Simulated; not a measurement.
# O_i (void) (0) in a 54-atom cell of GaN (F-43m), part 2 of 2

One charge state (0) of a interstitial in GaN (F-43m), run in a cell of 54 host atoms with 1 O put in.

Plane-wave PAW DFT, r2SCAN; relaxation and single points of a defect supercell.

So far: Starting point; Relaxation, r2SCAN.

## Step 2: Relaxation, r2SCAN (continued)

Level of this step: plane-wave PAW DFT, r2SCAN; relaxation of all atoms of a defect supercell; PAW set soft_1.

Step by step (22 of 28):

| step | energy less that of the first step (eV) | largest force component (eV/Å) |
| --- | --- | --- |
| 1 | 0.0000 | 3.5223 |
| 2 | -1.8508 | 1.4891 |
| 4 | -2.4536 | 0.2722 |
| 5 | -2.4667 | 0.0704 |
| 6 | -2.4689 | 0.0850 |
| 7 | -2.4709 | 0.1308 |
| 9 | -2.5990 | 2.0049 |
| 10 | -3.0723 | 1.8555 |
| 11 | -3.4042 | 2.6624 |
| 13 | -4.3524 | 0.9818 |
| 14 | -4.6034 | 0.6891 |
| 15 | -4.6796 | 0.3987 |
| 16 | -4.7140 | 0.3389 |
| 18 | -4.7250 | 0.1268 |
| 19 | -4.7259 | 0.0124 |
| 20 | -4.7259 | 0.0123 |
| 22 | -4.7271 | 0.1445 |
| 23 | -4.7431 | 0.2870 |
| 24 | -4.7463 | 0.2995 |
| 25 | -4.7581 | 0.2782 |
| 27 | -4.7613 | 0.0418 |
| 28 | -4.7617 | 0.0123 |

The atoms that moved most (Å, from the sites as typed, ahead of the random displacement, the mean shift of all atoms taken out):

| atom | dx | dy | dz | length |
| --- | --- | --- | --- | --- |
| O55 | 0.117 | -0.537 | 1.383 | 1.488 |
| N30 | 0.282 | 0.314 | 0.305 | 0.521 |
| Ga29 | -0.236 | -0.242 | -0.280 | 0.439 |
| N12 | -0.043 | -0.120 | -0.162 | 0.206 |
| Ga25 | 0.102 | 0.093 | -0.039 | 0.143 |
| Ga11 | -0.031 | -0.066 | -0.112 | 0.134 |
| Ga35 | 0.083 | 0.020 | 0.077 | 0.115 |
| N26 | 0.068 | 0.060 | 0.001 | 0.091 |

The largest force component ends at 0.0123 eV/Å, within the tolerance of 0.02 eV/Å. The energy fell by 4.76 eV, counted from the randomly displaced start.

Neighbours of O55 at the end:

| atom | distance (Å) |
| --- | --- |
| N30 | 1.457 |
| Ga29 | 1.779 |
| Ga25 | 2.097 |
| N12 | 2.402 |
| Ga35 | 2.405 |
| N8 | 2.651 |
| Ga7 | 2.756 |
| N18 | 2.829 |
| N24 | 2.880 |

Among the atoms that came to bonding distance: N30–O55 1.46 Å (from 2.25).

## Step 3: Single point

This run also reports how far each state near the gap is spread.

q0.point/input.yaml reads:

```yaml
crystal:
  checkpoint: "../q0.relax.run"
  host: checkpoint
basis:
  ecutwfc: 500
  xc_grid: 2
hamiltonian:
  xc: r2scan
  pseudopotentials: { kind: paw, paw: { folder: soft_1 } }
kpoints:
  mp_grid: { grid: [2, 2, 2], shift: [0.5, 0.5, 0.5] }
scf:
  occupations: { method: fixed }
  max_iter: 100
output:
  forces: true
  eigenvalues: true
  charged_corrections:
    epsilon: 6.0
    static_epsilon: 10.56
    defect_position: [0.25, 0.25, 0.916667]
  eigenstates: { localisation: true }
  populations: true
  band_densities: [{ bands: [v1, v1] }, { bands: [c1, c1] }]
  write_density: true
  write_potential: true
  volumetric_format: npy
checkpoint:
  read: "../q0.relax.run"
  write: "../q0.point.run"
  compress: false
  write_wavefunctions: false
  write_every: 100000
```

On the command line:

```sh
dft run input.yaml --threads 4 --pin off --max-ram 7536MiB --backend cpu --events-out ev --progress --plain --runs-dir out
```

Numbers of over 12 decimals in the logs are rounded to 6 here.

Log:

```text
[...]
crystal.checkpoint: the structure is that of <dir>, a `relax` run, at its step 28: its result, under r2scan at a charge of 0 e; 55 atoms read, 0 with a starting moment; crystal.structure_sha256 for this input is
[...]
Crystal: 55 atoms, lattice volume = 614.353 Å³
Basis set: ecut = 500 eV, 15593 PW (Γ), exchange–correlation on 144×144×144 points (8 copies of the dense FFT grid, shifted against one another)
Bands: 301, of which v1, the nominal top of the filled ones, is band 246 counted from 1 (245 counted from 0)
Symmetry: 1 space group operations
[...]
k-points: 4 of 8 (time reversal used)
[...]
Stability of the state it starts from, as read at its close in the unpolarized treatment: not read negative (Ritz values of 1 − χ₀K, real part plus size of imaginary part, from 0.99 to 1.3, by its mixing steps under no symmetry)
[...]
SCF iter   1: F=—  HF=-113325.955097 eV  |F-HF|=—  |Δ(HF+E_count)|=         —  Δρ=1.43e-6  dr2=1.14e-8  dr2_τ=1.48e-9  ethr=7.32e-12  ⟨swp⟩=3.0  Hψ=2972  notcnv=0
[...]
SCF iter   2: F=-113325.955097 eV  HF=-113325.955097 eV  |F-HF|=2.60e-9  |Δ(HF+E_count)|=   3.70e-9  Δρ=9.31e-7  dr2=5.17e-9  dr2_τ=1.75e-10  ethr=2.31e-12  ⟨swp⟩=6.0  Hψ=6114  notcnv=0
SCF 1 converged in 2 iterations: F = -113325.955097 eV  dr2 = 5.17e-9
[...]
SCF converged after 2 iterations
Free energy (F): -113325.955097 eV
[...]
Internal energy: -113325.955097 eV  (E = F + TS)
E sigma→0 (E₀):  -113325.955097 eV
Fermi energy:    9.761283 eV
[...]
--- Forces (eV/Å), atoms counted from 1 ---
  atom   1  Ga    -0.00039463     0.00008409    -0.00174863
  atom   2  N      0.00018480     0.00020762    -0.00074368
  [... 4 atoms left out ...]
  atom   7  Ga    -0.00331384     0.00163444     0.00220055
  atom   8  N      0.00200096     0.00096877    -0.00033752
  [... 3 atoms left out ...]
  atom  12  N     -0.00193603    -0.00447796    -0.00369439
  [... 6 atoms left out ...]
  atom  19  Ga     0.00083855    -0.00154250     0.00114093
  atom  20  N     -0.00018548     0.00013149    -0.00006090
  [... 3 atoms left out ...]
  atom  24  N     -0.00092745     0.00059234     0.00041335
  atom  25  Ga    -0.00849795    -0.00744865     0.00901863
  [... 3 atoms left out ...]
  atom  29  Ga     0.01128097     0.01006663     0.00968562
  [... 25 atoms left out ...]
  atom  55  O     -0.00270747    -0.00136327    -0.00033559
  max |Σ_I F_I| component: 4.26e-3 eV/Å
--- Band table (eV) ---
[...]
[... further k-points left out ...]
--- Löwdin populations: 55 sites ---
  site symbol       q [e]
     0     Ga     12.1631
     1      N      5.8050
  [... 4 atoms left out ...]
     6     Ga     12.1453
     7      N      5.8004
  [... 3 atoms left out ...]
    11      N      5.8064
  [... 6 atoms left out ...]
    18     Ga     12.1510
    19      N      5.8041
  [... 3 atoms left out ...]
    23      N      5.8142
    24     Ga     12.0914
  [... 3 atoms left out ...]
    28     Ga     12.1028
  [... 25 atoms left out ...]
    54      O      6.4910
  spilling = 0.001744 (of n_electrons = 492.000000)
--- Band densities, each state counted as filled ---
  window                                       electrons  max residual (eV)  cut levels
  bands: [v1, v1]                               2.000000            6.5e-10           0
  bands: [c1, c1]                               2.000000             1.4e-5           0
```

Elapsed: 98 s, on 4 threads of Arm Neoverse N1, shared host; peak memory 4.3 GiB.

From eigenstates.tsv, first k-point; energies on the run's zero. The participation number counts the atoms that a state is spread over, of 55; bands count from 0.

| spin | band | energy (eV) | occupation | participation | largest share on | share |
| --- | --- | --- | --- | --- | --- | --- |
| both | 240 | 8.952 | 2.00 | 35.1 | N4 | 0.05 |
| both | 241 | 9.012 | 2.00 | 32.5 | N12 | 0.08 |
| both | 242 | 9.342 | 2.00 | 24.2 | O55 | 0.11 |
| both | 243 | 9.389 | 2.00 | 33.0 | O55 | 0.05 |
| both | 244 | 9.567 | 2.00 | 14.6 | N30 | 0.20 |
| both | 245 | 9.694 | 2.00 | 7.2 | N30 | 0.28 |
| both | 246 | 12.382 | 0.00 | 53.1 | N22 | 0.02 |
| both | 247 | 13.840 | 0.00 | 31.0 | Ga29 | 0.12 |
| both | 248 | 14.064 | 0.00 | 51.4 | Ga47 | 0.03 |
| both | 249 | 14.207 | 0.00 | 49.3 | Ga47 | 0.03 |
| both | 250 | 14.338 | 0.00 | 46.9 | Ga21 | 0.04 |

Under r2SCAN at the first k-point of a 2×2×2 shifted mesh, the highest filled state is spread over 7 of 55 atoms, and the lowest empty one, 2.69 eV above it, is spread over 53 of 55 atoms.

Löwdin populations of the atoms near the centre, and their excess over far atoms of the same element, which can also hold differences between inequivalent host sites (the log counts sites from 0):

| atom | distance from the centre (Å) | electrons | excess |
| --- | --- | --- | --- |
| O55 | 1.49 | 6.491 | - |
| Ga7 | 1.93 | 12.145 | -0.015 |
| Ga19 | 1.94 | 12.151 | -0.009 |
| Ga25 | 2.05 | 12.091 | -0.069 |
| Ga29 | 2.10 | 12.103 | -0.058 |
| N20 | 2.25 | 5.804 | -0.004 |
| N2 | 2.26 | 5.805 | -0.003 |
| N8 | 2.29 | 5.800 | -0.008 |

Smooth density of the highest filled band in the bc plane at fractional x = 0.250, through the centre, with atoms of O within 0.45 Å of it.

Values in Å⁻³, 13 rows by 16 columns, each cell a mean:
```
0.00 0.00 0.00 0.00 0.01 0.01 0.00 0.00 0.00 0.00 0.00 0.00 0.00 0.00 0.00 0.00
0.00 0.00 0.00 0.00 0.01 0.07 0.11 0.01 0.00 0.00 0.00 0.00 0.00 0.00 0.00 0.00
0.00 0.00 0.00 0.00 0.00 0.01 0.07 0.10 0.01 0.00 0.00 0.00 0.00 0.00 0.00 0.00
0.00 0.00 0.00 0.00 0.00 0.00 0.03 0.12 0.04 0.00 0.00 0.00 0.00 0.00 0.00 0.00
0.00 0.00 0.00 0.00 0.00 0.00 0.00 0.01 0.01 0.00 0.00 0.00 0.00 0.00 0.00 0.00
0.00 0.00 0.00 0.00 0.00 0.00 0.00 0.00 0.00 0.00 0.00 0.00 0.00 0.00 0.00 0.00
0.00 0.00 0.00 0.00 0.00 0.00 0.00 0.00 0.00 0.00 0.00 0.00 0.00 0.00 0.00 0.00
0.00 0.00 0.00 0.00 0.00 0.00 0.00 0.00 0.00 0.00 0.00 0.00 0.00 0.00 0.00 0.00
0.00 0.00 0.00 0.00 0.00 0.00 0.00 0.00 0.00 0.00 0.00 0.00 0.00 0.00 0.00 0.00
0.00 0.00 0.00 0.00 0.00 0.00 0.00 0.00 0.00 0.00 0.00 0.00 0.00 0.00 0.00 0.00
0.00 0.00 0.00 0.00 0.00 0.00 0.00 0.00 0.00 0.00 0.00 0.00 0.00 0.00 0.00 0.00
0.00 0.00 0.00 0.00 0.00 0.00 0.00 0.00 0.00 0.00 0.00 0.00 0.00 0.00 0.00 0.00
0.00 0.00 0.00 0.00 0.00 0.00 0.00 0.00 0.00 0.00 0.00 0.00 0.00 0.00 0.00 0.00
```
Columns run along b (9.5 Å), rows up along c (9.5 Å). Atoms in or near the plane, at fractional coordinates: O at (0.40, 0.78).

Smooth density of the lowest empty band in the bc plane at fractional x = 0.250, through the centre, with atoms of O within 0.45 Å of it.

Ten even steps from '0' (0.01 × 1e-2 Å⁻³) to '9' (3.15 × 1e-2 Å⁻³), each cell a mean:
```
000000000000000000000011111
000000000000000000000001111
000000000000000000000000011
000000000000000000000000001
000000000001000000000000000
011001110000000000000000000
011223321000000000001110000
012345642100000000011121110
111357885211000000111222211
111246899531000000001122221
100024688631000011000011221
100001356521000011000000111
100000134421000001100000011
110000012221000000000000001
001000001111000000000000000
001111111000100000000000000
101111111000011111000011111
000111221100001111000001111
000001222100000111000000111
000000122100000011100000011
000000112110000001100000000
000000011110000000000000000
000000000000000000000000000
000000000000000000000110000
```
Columns run along b (9.5 Å), rows up along c (9.5 Å). Atoms in or near the plane, at fractional coordinates: O at (0.40, 0.78).

Valence density in the bc plane at fractional x = 0.250, through the centre, with atoms of O within 0.45 Å of it. It is the smooth field of the valence electrons, not physical close to the nuclei.

Ten steps, logarithmic in the rise over the least value, from '_' (0.0 e/Å³) to '@' (4.0 e/Å³), each cell a mean:
```
==++++==::..__..::==++==--::..__..::==++++==::..__..--
::------::..__..::--==----..______..::------::..____..
..::::::....__..--++**++==::..______....::::::..______
....::::::....::--**%%%%##==............::::::........
--::::::::::::----++%%@@@@**--::::----::::::::::::----
++==--::::--====++++**%%%%##==----==++==--::::::--==++
##**==--::::==**%%##++++**++==::--++****++--::::::==**
####**==::::--**@@@@##++==--::::::==**##**==::....--++
++++++==::..::==**%%%%++--::..__..::==++++==--......--
::------::....::--++++==--..________::------::..____..
..::::::::......::--------....______....::::::..______
....::::::......::::::::::::............::::::........
--::::::::::::------::::::::::::------::::::::::::----
++==--::::::--==++++==--::::::--==++++==--::::::--==++
##**==--::..::==**##**==--::..::==**##**++--::..::==**
####**==::....--++####**==::....--++**##**==::....--++
++++++==::..__..--++++++==::..__..--==++++==::..__..--
::------::..____..::------::..____..::------::..____..
..::::::::..____....::::::::..______..::::::::..______
....::::::..::::::::::::::::............::::::........
--::::::::::::--====--::::::::::------::::::::::::----
++==--::::::--==++**++--::::::::==++++==--::::::::==++
##**++--::..::==**####++--::..::==++##**++--::..::==++
**##**==::....::==**##**==::....::==**##**==::....--++
```
Columns run along b (9.5 Å), rows up along c (9.5 Å). Atoms in or near the plane, at fractional coordinates: O at (0.40, 0.78).

From the caveats of place-levels on the r2SCAN run of this state at a 2×2×2 shifted mesh, each cut to its opening words:

- charge 0: the far atoms show a dipole or second moment of the defect's charge, for which the correction takes or leaves out 0.085 eV: further moments aren't read, and [...]
- charge 0: its displacements don't fall off away from the defect: farther atoms stand 0.02 Å off the host's places

## Step 4: Summary of results

| Property | Result |
| --- | --- |
| charge | 0 |
| total moment | none, the run has no spin polarisation |
| energy gained in the first finished relaxation of this state as set up | 4.76 eV, from the start as set up |
| largest displacement from the places given at the start | 1.49 Å |
| neighbours of O55 | N 1.46, Ga 1.78, Ga 2.10, N 2.40, Ga 2.40, N 2.65 Å |
| highest filled state at the first k-point | spread over 7 of 55 atoms |
| lowest empty state at the first k-point | 2.69 eV above it, spread over 53 of 55 atoms |

At charge 0 the cell relaxes by 4.76 eV from its start (a figure that depends in part on that start) in its first finished relaxation; after the last one (r2SCAN) atoms stand up to 1.49 Å from the places given at the start; at the first k-point the highest filled state is spread over 7 of 55 atoms and the lowest empty one lies 2.69 eV above it. place-levels (r2SCAN) holds charge 0 at 0 μB, and puts (0/−1) at 2.45 eV (no change of the lowest state) above the valence top, with a gap of 2.17 eV. The energy fell by 4.762 eV from the randomly displaced start; against the sites as typed, O55 ends farthest off, by 1.49 Å, once the mean shift is taken out. O55 ends 1.49 Å from where it was put, so the defect's name tells the start alone. Limits: r2SCAN makes the gap too small and tends to spread out bound carriers.

[Logs are printed without paths, hosts, clocks, repeated set-up lines and the standing remarks that a program may print on its own settings, such as how far it seeks lower states.]

[Hosts, paths, dates, database ids (printed as entryN), source tags and the programs' standing remarks are cut or masked in the printed files.]

[A defect's name tells the site on which it was built; relaxed atoms can leave that site.]

[For some hosts the program warned that the k-mesh of the response run may be too coarse for force constants and the static dielectric constant; such warnings are not shown here.]
